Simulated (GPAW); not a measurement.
# The I K excitation threshold of AgI (F-43m) under uniform strain

For each volume the threshold was computed as E(hole) − E(ground) plus the lowest empty eigenvalue of the hole cell (GPAW, revPBE, 8-atom cell, total energies on 3×3×3 k points, the eigenvalue on 3×3×3, hole spin-paired). The values are raw; only their change is used. The threshold is the spectrum's zero, where absorption may be weak, not the visible edge.

| volume | ln(V/V₀) | threshold (eV) |
| --- | --- | --- |
| V × 0.91 | -0.09431 | 33274.600 |
| V × 0.94 | -0.06188 | 33274.491 |
| V × 0.97 | -0.03046 | ? |
| V × 1 | +0.00000 | 33274.292 |

The database entry behind the starting cell differs from later determinations by our own check (about 0.3 % short), so it need not match the best structure at ambient conditions.

Fit a straight line in ln(V/V₀), give its slope, and predict the threshold at V × 0.97.

The means of the given rows are x̄ = -0.05206 and Ē = 33274.461 eV. Σ(x − x̄)(E − Ē) = -0.01497 and Σ(x − x̄)² = 0.004592, so the slope is -3.26 eV, and the line passes the given rows within 0.002 eV. At x = -0.03046 it gives 33274.461 + (-3.26) × (+0.02160) = 33274.391 eV. The run gives 33274.389 eV, a miss of +0.002 eV over a total move of -0.308 eV. The slope is the clamped-ion volume deformation potential of the lowest empty level of the hole cell on this mesh (the hole may pull it below the band edge) against the I 1s level, with the hole's relaxation included: the threshold falls by 0.033 eV for 1 % of expansion. The charged cell's image error also scales with the cell's size and isn't taken out.

Measured cost of this study's runs, whether or not they are used above (GPAW, revPBE, AgI, cutoff 430 eV), all on 2 MPI ranks of Arm Neoverse V2, shared host:

| run | atoms | k-mesh | spectrum's k-mesh | empty bands | core hole | wall time |
| --- | --- | --- | --- | --- | --- | --- |
| SCF | 2 | 7×7×7 | – | – | – | 7.1 s |
| core-level spectrum | 8 | 3×3×3 | 3×3×3 | 164 | FCH | 99 s |
| core-level spectrum | 8 | 3×3×3 | 3×3×3 | 149 | FCH | 88 s |
| core-level spectrum | 8 | 3×3×3 | 3×3×3 | 154 | FCH | 95 s |
| core-level spectrum | 8 | 3×3×3 | 3×3×3 | 159 | FCH | 96 s |

[Hosts, paths, dates, database ids (printed as entryN), source tags and the programs' standing remarks are cut or masked in the printed files.]

[Lists of maxima count a maximum above −3 eV only where it reaches 4 % of the highest in the window and stands out from its surroundings by 2 % of it (1.5 % where it reaches 55 %); shoulders and weaker maxima are passed over, and of the rest the first, up to two pre-edge ones and the few strongest are named.]
